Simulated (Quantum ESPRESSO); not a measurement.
# Bands by layer and vacuum level of monolayer MgCl2, strain +3 %, part 3 of 4

Wanted: the bands by layer, the work function or ionisation potential, and valence spectra of monolayer MgCl2, strain +3 %.

Quantum ESPRESSO 7.5; DFT, PBEsol, plane waves, ultrasoft GBRV pseudopotentials, scalar-relativistic.

So far, gap on the k-mesh (eV): step 2 (relaxation) 5.23.

## 5. Projected DOS and spectra

projwfc.x splits the states by atom and shell, which the spectra need, since each shell has its own cross section.

projwfc.in

```
&projwfc
  prefix = 'pes'
  outdir = './tmp'
  filpdos = 'pes'
  ngauss = 0
  degauss = 0.00882
  DeltaE = 0.05
  Emin = -34.32
  Emax = 7.68
/
```

On the command line:

```bash
OMP_NUM_THREADS=1 mpirun -n 4 projwfc.x -in projwfc.in > projwfc.out
```

The program printed:

```text
[banner, memory and clock lines left out]
Program PROJWFC v.7.5 starts

          URL

     ./tmp/pes.save/

     IMPORTANT: XC functional enforced from input :
     Exchange-correlation= PBESOL
                           (   1   4  10   8   0   0   0)
     Any further DFT definition will be discarded
     Please, verify this is what you really want

     negative rho (up, down):  3.075E-02 0.000E+00

     Gaussian broadening (read from input): ngauss,degauss=   0    0.008820

     Calling projwave ....
     one sub-group per band group will be used

     linear algebra parallelized on   4 procs

  Problem Sizes
  natomwfc =           13
  nx       =            7
  nbnd     =           20
  nkstot   =           10
  npwx     =         2153
  nkb      =           55

     Atomic states used for projection
     (read from pseudopotential files):

     state #   1: atom   1 (Cl ), wfc  1 (l=0 m= 1)
     state #   2: atom   1 (Cl ), wfc  2 (l=1 m= 1)
     state #   3: atom   1 (Cl ), wfc  2 (l=1 m= 2)
     state #   4: atom   1 (Cl ), wfc  2 (l=1 m= 3)
     state #   5: atom   2 (Mg ), wfc  1 (l=0 m= 1)
     state #   6: atom   2 (Mg ), wfc  2 (l=1 m= 1)
     state #   7: atom   2 (Mg ), wfc  2 (l=1 m= 2)
     state #   8: atom   2 (Mg ), wfc  2 (l=1 m= 3)
     state #   9: atom   2 (Mg ), wfc  3 (l=0 m= 1)
     state #  10: atom   3 (Cl ), wfc  1 (l=0 m= 1)
     state #  11: atom   3 (Cl ), wfc  2 (l=1 m= 1)
     state #  12: atom   3 (Cl ), wfc  2 (l=1 m= 2)
     state #  13: atom   3 (Cl ), wfc  2 (l=1 m= 3)

 k =   0.0000000000  0.0000000000  0.0000000000
==== e(   1) =   -78.80210 eV ====
     psi = 0.998*[#   5]
    |psi|^2 = 1.000
==== e(   2) =   -45.78970 eV ====
     psi = 1.000*[#   6]
    |psi|^2 = 1.000
==== e(   3) =   -45.75036 eV ====
     psi = 0.499*[#   7]+0.499*[#   8]
    |psi|^2 = 1.000
==== e(   4) =   -45.75036 eV ====
     psi = 0.499*[#   7]+0.499*[#   8]
    |psi|^2 = 1.000
==== e(   5) =   -18.59251 eV ====
     psi = 0.410*[#   1]+0.410*[#  10]+0.175*[#   9]+0.001*[#   2]+0.001*[#  11]

    |psi|^2 = 0.999
==== e(   6) =   -18.19227 eV ====
     psi = 0.498*[#   1]+0.498*[#  10]
    |psi|^2 = 0.997
==== e(   7) =    -7.27846 eV ====
     psi = 0.439*[#   2]+0.439*[#  11]+0.078*[#   9]+0.018*[#   1]+0.018*[#  10]
          +0.001*[#   5]
    |psi|^2 = 0.994
==== e(   8) =    -7.08331 eV ====
     psi = 0.460*[#   3]+0.460*[#  13]+0.030*[#   4]+0.030*[#  12]
    |psi|^2 = 0.981
==== e(   9) =    -7.08331 eV ====
     psi = 0.460*[#   3]+0.460*[#  13]+0.030*[#   4]+0.030*[#  12]
    |psi|^2 = 0.981
==== e(  10) =    -6.24863 eV ====
     psi = 0.494*[#   2]+0.494*[#  11]
    |psi|^2 = 0.989
==== e(  11) =    -5.75879 eV ====
     psi = 0.466*[#   4]+0.466*[#  12]+0.031*[#   3]+0.031*[#  13]
    |psi|^2 = 0.994
==== e(  12) =    -5.75879 eV ====
     psi = 0.466*[#   4]+0.466*[#  12]+0.031*[#   3]+0.031*[#  13]
    |psi|^2 = 0.994
==== e(  13) =    -0.49718 eV ====
     psi = 0.698*[#   9]+0.067*[#   1]+0.067*[#  10]+0.048*[#   2]+0.048*[#  11]

    |psi|^2 = 0.929
==== e(  14) =     0.77694 eV ====
     psi = 0.003*[#   2]+0.003*[#  11]
    |psi|^2 = 0.007
==== e(  15) =     2.07790 eV ====
     psi = 0.008*[#   9]+0.001*[#   1]+0.001*[#   2]+0.001*[#  10]+0.001*[#  11]

    |psi|^2 = 0.012
==== e(  16) =     2.18260 eV ====

    |psi|^2 = 0.000
[...]
psi = 0.023*[#   9]+0.001*[#   1]+0.001*[#   2]+0.001*[#  10]+0.001*[#  11]

[...]
psi = 0.005*[#   3]+0.005*[#  13]+0.003*[#   4]+0.003*[#  12]
[...]
k =   0.0000000000  0.1666666667  0.0000000000
[...]
psi = 0.997*[#   5]
[...]
psi = 0.999*[#   6]
[...]
psi = 0.499*[#   7]+0.499*[#   8]
[...]
psi = 0.499*[#   7]+0.499*[#   8]
[...]
psi = 0.420*[#   1]+0.420*[#  10]+0.155*[#   9]+0.001*[#   2]+0.001*[#  11]

[...]
psi = 0.498*[#   1]+0.498*[#  10]
[...]
psi = 0.304*[#   3]+0.304*[#  13]+0.131*[#   2]+0.131*[#  11]+0.082*[#   9]
          +0.012*[#   1]+0.012*[#  10]+0.005*[#   4]+0.005*[#  12]+0.001*[#   5]

[...]
psi = 0.318*[#   2]+0.318*[#  11]+0.104*[#   3]+0.104*[#  13]+0.053*[#   4]
          +0.053*[#  12]+0.021*[#   9]+0.006*[#   1]+0.006*[#  10]
[...]
psi = 0.466*[#   3]+0.466*[#  13]+0.024*[#   4]+0.024*[#  12]
[...]
psi = 0.381*[#   2]+0.381*[#  11]+0.058*[#   4]+0.058*[#  12]+0.056*[#   3]
          +0.056*[#  13]
[...]
psi = 0.377*[#   4]+0.377*[#  12]+0.112*[#   2]+0.112*[#  11]+0.007*[#   3]
          +0.007*[#  13]
[...]
psi = 0.472*[#   4]+0.472*[#  12]+0.025*[#   3]+0.025*[#  13]
[...]
psi = 0.674*[#   9]+0.056*[#   1]+0.056*[#  10]+0.039*[#   2]+0.039*[#  11]
          +0.016*[#   3]+0.016*[#  13]+0.002*[#   4]+0.002*[#  12]
[...]
psi = 0.012*[#   9]+0.002*[#   2]+0.002*[#  11]+0.001*[#   1]+0.001*[#  10]

[...]
psi = 0.013*[#   9]+0.001*[#   1]+0.001*[#   2]+0.001*[#  10]+0.001*[#  11]

[...]
psi = 0.001*[#   3]+0.001*[#  13]
[...]
psi = 0.016*[#   9]+0.001*[#   2]+0.001*[#  11]
[...]
psi = 0.002*[#   9]
[...]
psi = 0.001*[#   9]+0.001*[#   4]+0.001*[#  12]+0.001*[#   3]+0.001*[#  13]

[...]
k =   0.0000000000  0.3333333333  0.0000000000
[...]
psi = 0.997*[#   5]
[...]
psi = 0.999*[#   6]
[...]
psi = 0.499*[#   7]+0.499*[#   8]
[...]
psi = 0.499*[#   7]+0.499*[#   8]
[...]
psi = 0.444*[#   1]+0.444*[#  10]+0.107*[#   9]+0.001*[#   2]+0.001*[#  11]

[...]
psi = 0.496*[#   1]+0.496*[#  10]+0.003*[#   9]
[...]
psi = 0.353*[#   3]+0.353*[#  13]+0.127*[#   9]+0.063*[#   2]+0.063*[#  11]
          +0.010*[#   1]+0.010*[#  10]+0.002*[#   4]+0.002*[#  12]+0.002*[#   5]

[...]
+0.011*[#   3]+0.011*[#  13]+0.005*[#   1]+0.005*[#  10]
[...]
psi = 0.482*[#   3]+0.482*[#  13]+0.009*[#   4]+0.009*[#  12]
[...]
+0.072*[#  12]
[...]
psi = 0.258*[#   2]+0.258*[#  11]+0.239*[#   4]+0.239*[#  12]
[...]
psi = 0.488*[#   4]+0.488*[#  12]+0.009*[#   3]+0.009*[#  13]
[...]
+0.022*[#   2]+0.022*[#  11]+0.002*[#   4]+0.002*[#  12]
[...]
+0.002*[#  10]
[...]
psi = 0.491*[#   3]+0.491*[#  13]
[...]
+0.001*[#   1]+0.001*[#  10]
[...]
psi = 0.263*[#   2]+0.263*[#  11]+0.235*[#   4]+0.235*[#  12]
[...]
psi = 0.497*[#   4]+0.497*[#  12]
[...]
+0.014*[#   2]+0.014*[#  11]
[...]
psi = 0.004*[#   4]+0.004*[#  12]+0.003*[#   2]+0.003*[#  11]
[...]
+0.005*[#   2]+0.005*[#  11]
[...]
psi = 0.021*[#   9]+0.003*[#   3]+0.003*[#  13]
[...]
k =   0.1666666667  0.1666666667  0.0000000000
[...]
psi = 0.997*[#   5]
[...]
psi = 0.999*[#   6]
[...]
+0.014*[#   1]+0.014*[#  10]+0.002*[#   5]
[...]
+0.027*[#  12]
[...]
+0.068*[#  12]+0.011*[#   9]+0.005*[#   1]+0.005*[#  10]
[...]
+0.069*[#  12]
[...]
+0.022*[#  13]+0.001*[#   9]
[...]
+0.003*[#  13]
[...]
+0.030*[#   3]+0.030*[#  13]+0.003*[#   4]+0.003*[#  12]
[...]
+0.002*[#   2]+0.002*[#  11]
[...]
psi = 0.005*[#   9]+0.004*[#   3]+0.004*[#  13]
[...]
+0.001*[#  11]
[...]
psi = 0.012*[#   9]+0.004*[#   3]+0.004*[#  13]
[...]
k =   0.1666666667  0.3333333333  0.0000000000
[...]
psi = 0.996*[#   5]+0.001*[#   3]+0.001*[#  13]
[...]
psi = 0.999*[#   6]
[...]
psi = 0.497*[#   1]+0.497*[#  10]+0.002*[#   9]
[...]
+0.010*[#   1]+0.010*[#  10]+0.002*[#   5]+0.001*[#   4]+0.001*[#  12]

[...]
+0.036*[#  12]+0.009*[#   9]+0.001*[#   1]+0.001*[#  10]
[...]
+0.089*[#  13]+0.005*[#   9]+0.003*[#   1]+0.003*[#  10]
[...]
+0.078*[#  13]
[...]
+0.015*[#  13]
[...]
psi = 0.405*[#   4]+0.405*[#  12]+0.092*[#   2]+0.092*[#  11]
[...]
+0.021*[#   2]+0.021*[#  11]+0.002*[#   4]+0.002*[#  12]+0.001*[#   5]

[...]
+0.002*[#   1]+0.002*[#  10]+0.002*[#   4]+0.002*[#  12]
[...]
+0.001*[#   2]+0.001*[#  11]
[...]
psi = 0.001*[#   3]+0.001*[#   9]+0.001*[#  13]
[...]
psi = 0.002*[#   9]+0.001*[#   3]+0.001*[#  13]
[...]
k =   0.1666666667 -0.5000000000  0.0000000000
[...]
psi = 0.996*[#   5]+0.002*[#   3]+0.002*[#  13]
[...]
psi = 0.999*[#   6]
[...]
psi = 0.466*[#   1]+0.466*[#  10]+0.064*[#   9]
[...]
psi = 0.497*[#   1]+0.497*[#  10]+0.001*[#   2]+0.001*[#  11]
[...]
+0.008*[#   1]+0.008*[#  10]+0.002*[#   5]
[...]
+0.002*[#  10]
[...]
+0.001*[#   1]+0.001*[#  10]
[...]
psi = 0.280*[#   4]+0.280*[#  12]+0.216*[#   2]+0.216*[#  11]
[...]
+0.014*[#   2]+0.014*[#  11]+0.001*[#   5]
[...]
+0.001*[#   1]+0.001*[#  10]
[...]
k =   0.3333333333  0.3333333333  0.0000000000
[...]
psi = 0.995*[#   5]+0.002*[#   3]+0.002*[#  13]
[...]
psi = 0.999*[#   6]
[...]
+0.006*[#   1]+0.006*[#  10]+0.002*[#   5]
[...]
+0.007*[#  12]
[...]
+0.012*[#  13]+0.005*[#   9]+0.003*[#   1]+0.003*[#  10]
[...]
+0.056*[#  13]
[...]
+0.014*[#  13]
[...]
+0.006*[#   1]+0.006*[#  10]
[...]
+0.001*[#  13]
[...]
+0.006*[#   2]+0.006*[#  11]+0.002*[#   5]
[...]
psi = 0.005*[#   9]
[...]
psi = 0.005*[#   9]+0.004*[#   4]+0.004*[#  12]
[...]
psi = 0.024*[#   9]+0.001*[#   3]+0.001*[#  13]
[...]
k =   0.3333333333 -0.5000000000  0.0000000000
[...]
psi = 0.994*[#   5]+0.002*[#   3]+0.002*[#  13]
[...]
psi = 0.999*[#   6]
[...]
psi = 0.486*[#   1]+0.486*[#  10]+0.024*[#   9]+0.001*[#   2]+0.001*[#  11]

[...]
psi = 0.376*[#   3]+0.376*[#  13]+0.215*[#   9]+0.008*[#   2]+0.008*[#  11]
          +0.003*[#   1]+0.003*[#  10]+0.002*[#   5]
[...]
psi = 0.467*[#   3]+0.467*[#  13]+0.023*[#   2]+0.023*[#  11]+0.001*[#   6]

[...]
psi = 0.356*[#   4]+0.356*[#  12]+0.134*[#   2]+0.134*[#  11]+0.001*[#   1]
          +0.001*[#  10]
[...]
psi = 0.453*[#   2]+0.453*[#  11]+0.037*[#   3]+0.037*[#  13]+0.002*[#   9]
          +0.002*[#   1]+0.002*[#  10]
[...]
psi = 0.066*[#   9]+0.007*[#   2]+0.007*[#  11]+0.004*[#   3]+0.004*[#  13]

[...]
psi = 0.496*[#   9]+0.082*[#   3]+0.082*[#  13]+0.006*[#   1]+0.006*[#  10]
          +0.005*[#   2]+0.005*[#  11]+0.003*[#   5]
[...]
psi = 0.002*[#   3]+0.002*[#  13]+0.002*[#   9]
[...]
psi = 0.003*[#   4]+0.003*[#  12]
[...]
psi = 0.120*[#   9]+0.012*[#   3]+0.012*[#  13]+0.001*[#   1]+0.001*[#  10]

[...]
k =  -0.5000000000 -0.5000000000  0.0000000000
[...]
psi = 0.993*[#   5]+0.003*[#   3]+0.003*[#  13]+0.001*[#   9]
[...]
psi = 0.999*[#   6]
[...]
psi = 0.499*[#   7]+0.499*[#   8]
[...]
psi = 0.499*[#   7]+0.499*[#   8]
[...]
psi = 0.497*[#   1]+0.497*[#  10]+0.001*[#   2]+0.001*[#  11]
[...]
psi = 0.497*[#   1]+0.497*[#  10]+0.001*[#   2]+0.001*[#  11]
[...]
psi = 0.379*[#   3]+0.379*[#  13]+0.235*[#   9]+0.002*[#   5]
[...]
psi = 0.491*[#   3]+0.491*[#  13]+0.001*[#   6]
[...]
psi = 0.494*[#   4]+0.494*[#  12]
[...]
psi = 0.489*[#   2]+0.489*[#  11]+0.002*[#   1]+0.002*[#  10]
[...]
psi = 0.489*[#   2]+0.489*[#  11]+0.002*[#   1]+0.002*[#  10]
[...]
psi = 0.499*[#   4]+0.499*[#  12]
[...]
==== e(  13) =     1.54369 eV ====
     psi = 0.007*[#   2]+0.007*[#  11]
    |psi|^2 = 0.013
==== e(  14) =     1.54369 eV ====
     psi = 0.007*[#   2]+0.007*[#  11]
    |psi|^2 = 0.013
==== e(  15) =     2.85537 eV ====
     psi = 0.458*[#   9]+0.086*[#   3]+0.086*[#  13]+0.003*[#   5]
    |psi|^2 = 0.632
==== e(  16) =     4.23337 eV ====
     psi = 0.004*[#   4]+0.004*[#  12]
    |psi|^2 = 0.009
==== e(  17) =     4.82861 eV ====

    |psi|^2 = 0.001
==== e(  18) =     5.42635 eV ====
     psi = 0.262*[#   9]+0.028*[#   3]+0.028*[#  13]+0.001*[#   5]
    |psi|^2 = 0.319
==== e(  19) =     5.80062 eV ====

    |psi|^2 = 0.000
==== e(  20) =     6.15237 eV ====

    |psi|^2 = 0.001

Lowdin Charges:

     Atom #   1: total charge =   7.6770, s =  1.9288,
     Atom #   1: total charge =   7.6770, p =  5.7483, pz=  1.9257, px=  1.8415, py=  1.9810,
     Atom #   2: total charge =   8.5005, s =  2.5007,
     Atom #   2: total charge =   8.5005, p =  5.9998, pz=  1.9999, px=  1.9999, py=  1.9999,
     Atom #   3: total charge =   7.6770, s =  1.9288,
     Atom #   3: total charge =   7.6770, p =  5.7483, pz=  1.9257, px=  1.9810, py=  1.8415,
     Spilling Parameter:   0.0061
```

It took 2.1 s on 4 MPI ranks of Intel Xeon at 2.70GHz, shared host.

This step gave:

| Property | Result |
| --- | --- |
| zero of energy | valence-band maximum |
| gap from the DOS mesh | 5.226 eV |
| share of occupied states in no projected shell | 0.0086 of the occupied states in the window |

The DOS has structure finer than the step of the table below, so its rows give means over 1 eV, whole bins alone (the curve runs from -14.7 to 9.73 eV). Peaks (eV: height): total -12.5: 11.0, -1.4: 8.84, -0.7: 8.89, -0.1: 8.73; Cl 3p -2.5: 2.46, -1.3: 8.59, -0.7: 8.77, -0.1: 8.69; Cl 3s -12.5: 10.8; Mg 3s 6.1: 0.641, 6.9: 1.14, 7.3: 0.633, 8.5: 0.975; Mg 3p* 8.2: 3.50, 8.7: 4.75, 9.2: 4.48.

* holds the states left over by the projection beside any projected weight of its own. DOS against E, zero at the valence-band maximum; means over each step; values in states/eV/cell:

```tsv
E (eV)	total	Cl 3p	Cl 3s	Mg 3s	Mg 3p*
-14	0	0	0	0	0
-13	2.67	0.00675	2.50	0.166	8.2e-4
-12	1.33	0.00226	1.31	0.0140	5.4e-4
-11	0	0	0	0	0
-10	0	0	0	0	0
-9	0	0	0	0	0
-8	0	0	0	0	0
-7	0	0	0	0	0
-6	0	0	0	0	0
-5	0	0	0	0	0
-4	0	0	0	0	0
-3	0.866	0.685	0.0108	0.163	0.00763
-2	2.24	2.03	0.0266	0.146	0.0375
-1	5.26	5.15	0.0159	0.0185	0.0786
0	3.64	3.62	7.5e-4	7.6e-4	0.0184
1	0	0	0	0	0
2	0	0	0	0	0
3	0	0	0	0	0
4	0	0	0	0	0
5	0.0651	0.00645	0.00851	0.0452	0.00494
6	0.650	0.0758	0.0574	0.397	0.119
7	1.69	0.122	0.0439	0.500	1.03
8	3.05	0.0755	0.0101	0.203	2.76
9	3.69	0.0797	0.0101	0.182	3.42
```

This run's widths, added to any smearing of the DOS itself: Gaussian 0.15 eV, Lorentzian 0.05 eV. Table of intensity by binding energy, zero at the valence-band maximum; values in % of the maximum within 13 eV:

```tsv
binding energy (eV)	21.2 eV	40.8 eV	1486.7 eV	5414.7 eV	9251.7 eV
-1	0.475	0.263	0.126	0.0421	0.0267
0	77.4	42.3	20.1	6.41	3.91
1	19.8	10.9	5.21	1.70	1.06
2	13.9	8.41	4.07	1.58	1.12
3	2.65	1.68	0.781	0.299	0.209
4	0.180	0.110	0.0543	0.0222	0.0163
5	0.0860	0.0553	0.0293	0.0140	0.0112
6	0.0518	0.0374	0.0219	0.0126	0.0109
7	0.0350	0.0308	0.0203	0.0141	0.0129
8	0.0253	0.0306	0.0230	0.0185	0.0176
9	0.0192	0.0375	0.0317	0.0283	0.0277
10	0.0150	0.0602	0.0555	0.0528	0.0523
11	0.0121	0.148	0.144	0.142	0.141
12	-	1.41	1.41	1.40	1.40
13	-	7.82	7.58	7.55	7.54
14	-	0.178	0.174	0.173	0.172
```

Maxima picked by a test of local sharpness, so broad peaks and shoulders can be missing; peaks within 0.45 eV of a curve's cut are left out. Valence peaks, by row:

```tsv
photon energy (eV)	binding energy (eV)	height (% of the maximum within 13 eV)	main shell	its share (%)
21.2	2.497	29.67	Cl 3p	99.11
21.2	1.347	100	Cl 3p	99.94
21.2	0.6473	92.34	Cl 3p	99.98
21.2	0.0473	90.55	Cl 3p	99.99
40.8	12.55	100	Cl 3s	98.66
40.8	2.497	18.7	Cl 3p	85.75
40.8	1.347	55.49	Cl 3p	98.19
40.8	0.6473	50.68	Cl 3p	99.31
40.8	0.0473	49.46	Cl 3p	99.8
1487	12.55	100	Cl 3s	99.53
1487	2.497	8.86	Cl 3p	86.09
1487	1.347	26.42	Cl 3p	98.1
1487	0.6473	24.08	Cl 3p	99.44
1487	0.0473	23.51	Cl 3p	99.91
5415	12.55	100	Cl 3s	99.67
5415	1.347	8.735	Cl 3p	94.61
5415	0.6473	7.76	Cl 3p	98.37
5415	0.0473	7.505	Cl 3p	99.76
9252	12.55	100	Cl 3s	99.71
9252	1.347	5.496	Cl 3p	91.57
9252	0.6473	4.773	Cl 3p	97.39
9252	0.0473	4.577	Cl 3p	99.62
```

The intensity has structure finer than the step of the table below, so its rows give means over 0.5 eV, whole bins alone (the curve runs from -14.7 to 1.43 eV). Peaks (eV: height): Cl K-beta -0.47: 99.9; Cl K-beta, E along x -1.37: 95.6, -0.17: 92.8; Cl K-beta, E along y -1.37: 95.6, -0.17: 92.8; Cl K-beta, E along z -0.67: 147; Cl L2,3 -12.57: 98.5.

Shapes are the site's partial DOS without matrix elements, which overweights lines from ligand s bands. Intensity against emission energy less the core level's binding energy, zero at the valence-band maximum; means over each step; values in % of the unpolarised maximum:

```tsv
emission energy less the core level's binding energy (eV)	Cl K-beta	Cl K-beta, E along x	Cl K-beta, E along y	Cl K-beta, E along z	Cl L2,3	Mg L2,3
-14.0	0.181	0.174	0.174	0.196	0.420	0.00424
-13.5	0.214	0.193	0.193	0.256	1.29	0.176
-13.0	0.301	0.226	0.226	0.452	22.6	32.2
-12.5	0.370	0.257	0.257	0.594	75.8	44.1
-12.0	0.298	0.255	0.255	0.382	8.72	0.636
-11.5	0.280	0.270	0.270	0.301	0.814	0.00496
-11.0	0.297	0.295	0.295	0.301	0.339	0.00239
-10.5	0.325	0.327	0.327	0.322	0.189	0.00148
-10.0	0.361	0.365	0.365	0.353	0.121	0.00105
-9.5	0.405	0.411	0.411	0.392	0.0839	8.3e-4
-9.0	0.458	0.466	0.466	0.440	0.0618	7.1e-4
-8.5	0.522	0.534	0.534	0.499	0.0475	6.5e-4
-8.0	0.603	0.618	0.618	0.572	0.0377	6.4e-4
-7.5	0.704	0.724	0.724	0.662	0.0307	6.7e-4
-7.0	0.833	0.861	0.861	0.777	0.0255	7.3e-4
-6.5	1.00	1.04	1.04	0.926	0.0217	8.4e-4
-6.0	1.23	1.29	1.29	1.12	0.0187	0.00103
-5.5	1.56	1.64	1.64	1.39	0.0165	0.00134
-5.0	2.04	2.18	2.18	1.78	0.0148	0.00188
-4.5	2.83	3.06	3.06	2.35	0.0139	0.00292
-4.0	4.27	4.75	4.75	3.30	0.0139	0.00539
-3.5	7.71	9.01	9.01	5.12	0.0173	0.0770
-3.0	18.8	23.3	23.3	9.69	0.105	22.8
-2.5	35.3	43.2	43.2	19.5	0.487	80.3
-2.0	50.1	55.9	55.9	38.5	0.359	23.8
-1.5	86.5	88.7	88.7	82.2	0.371	10.6
-1.0	91.2	77.3	77.3	119	0.179	2.40
-0.5	98.0	80.6	80.6	133	0.0797	0.805
0.0	76.2	80.4	80.4	67.8	0.0204	0.136
0.5	29.5	32.2	32.2	24.0	0.00772	0.00258
1.0	11.3	11.7	11.7	10.4	0.00583	0.00110
```

Sums over each group's atoms; left-over states aren't shared out by site. Site centres, by row:

```tsv
group	element	shell	occupied states	centre of occupied part (eV)	centre up to the window's top (eV)
layer 1	Cl	3p	5.742	-1.007	-0.7349
layer 1	Cl	3s	1.928	-12.42	-11.79
layer 2	Mg	3s	0.5082	-6.034	3.537
layer 3	Cl	3p	5.742	-1.007	-0.7349
layer 3	Cl	3s	1.928	-12.42	-11.79
```

Recipe: projected DOS times atomic cross section and asymmetry factor (unpolarised light, 54.7° from the beam), occupied states only, a Lorentzian width of 0.05 eV growing by 0 eV per eV of binding energy, and a resolution of 0.15 eV. Each atom is damped by exp[−depth/(λ cos θ)], θ = 45° from the normal, λ from the universal curve. Curves are cut 10 eV under the photon energy, above any shell that the free atom's threshold puts out of reach, or at the lower edge of the window: 11.2 eV at 21.2 eV, 14.7 eV at 40.8 eV, 14.7 eV at 1486.7 eV, 14.7 eV at 5414.7 eV and 14.7 eV at 9251.7 eV. A star in tables and legends marks shells that hold the states left over by the projection (0.9 % of the filled ones), a stand-in for orbitals that the files don't project on. Matrix elements of the solid and inelastic losses aren't modelled, nor non-dipole terms, which matter above 3 keV.

How the area divides among the shells (%):

```tsv
shell	21.2 eV	40.8 eV	1486.7 eV	5414.7 eV	9251.7 eV
Cl 3p	99.9	64.4	47.1	22.2	14.8
Cl 3s	0.0	33.4	51.9	76.7	84.1
Mg 3s	0.1	1.9	1.0	1.1	1.1
```

Cross sections used, in Mb an electron:

```tsv
shell	21.2 eV	40.8 eV	1486.7 eV	5414.7 eV	9251.7 eV
Cl 3p	2.7	0.12	3.8e-4	5.6e-6	8.2e-7
Cl 3s	-	0.19	0.0012	5.8e-5	1.4e-5
Mg 3s	0.12	0.085	1.8e-4	6.3e-6	1.4e-6
```

(Continued in part 4 of 4.)

[Logs are printed without paths, hosts, clocks, repeated set-up lines and the standing remarks that a program may print on its own settings, such as how far it seeks lower states.]

[Hosts, paths, dates, database ids (printed as entryN), source tags and the programs' standing remarks are cut or masked in the printed files.]

[Maps of the electrostatic potential energy from the unnamed code leave out the sawtooth potential of an applied field or a dipole correction, so their vacuum need not be flat; work functions include it.]
